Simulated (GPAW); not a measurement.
CaS (Fm-3m): ε∞ against the local-field cutoff

The size of the dielectric matrix of CaS (Fm-3m) is raised step by step, on the same bands.

Cell: a, b, c = 4.021, 4.021, 4.021 Å (primitive vectors), 2 atoms.

Method: GPAW 26.7.0, PBE, RPA, k-mesh 11×11×11, Lorentzian half width 0.15 eV.

Launch of the response step: `OMP_NUM_THREADS=1 python df.py`. The series took 2.5 min in all, its band step included, on 1 thread of Arm Neoverse V1, on a shared host.

| cutoff (eV) | time of the step (s) | ε∞ |
| --- | --- | --- |
| 40 | 12 | 4.6940 |
| 60 | 12 | 4.5912 |
| 100 | 16 | 4.5757 |
| 150 | 22 | ? |

The number of plane waves grows as cutoff^(3/2); a common extrapolation takes the result as linear in its inverse.

Working, on the rows shown:

| x = cutoff^(−3/2) (eV^−3/2) | y = ε∞ |
| --- | --- |
| 0.00395285 | 4.694 |
| 0.00215166 | 4.5912 |
| 0.001 | 4.5757 |

Means: x̄ = 0.0023682, ȳ = 4.6203. Σ(x − x̄)(y − ȳ) = 0.0001841, Σ(x − x̄)² = 4.430e-06. Slope = 0.0001841 / 4.430e-06 = 41.56; intercept = ȳ − slope · x̄ = 4.5219. The line misses the rows shown by at most 0.02.

Question: Predict the last column of the withheld row from the fit.

Answer: At x = 0.00054433 the line gives y = 4.5445. The run gave 4.5732, so the extrapolation is off by 0.029, 24 % of the range in the table. The law describes these rows poorly: it misses even the rows shown by over a tenth of the range.

Refitted with all rows, the slope is 35.89 and the intercept 4.5399. The line reaches 4.540 at infinite cutoff, 0.7 % from the last run, while the last two runs differ by 0.05 %. ε∞ moves in steps as shells of reciprocal vectors enter, so the limit is good only to about the larger of these. The cell comes from an older database entry, whose edges can be off by a per cent or so. Excitons are left out; PBE gaps are as a rule too small. The values come from a sum over the points of one k-mesh and carry its error, which grows as the direct gap shrinks.
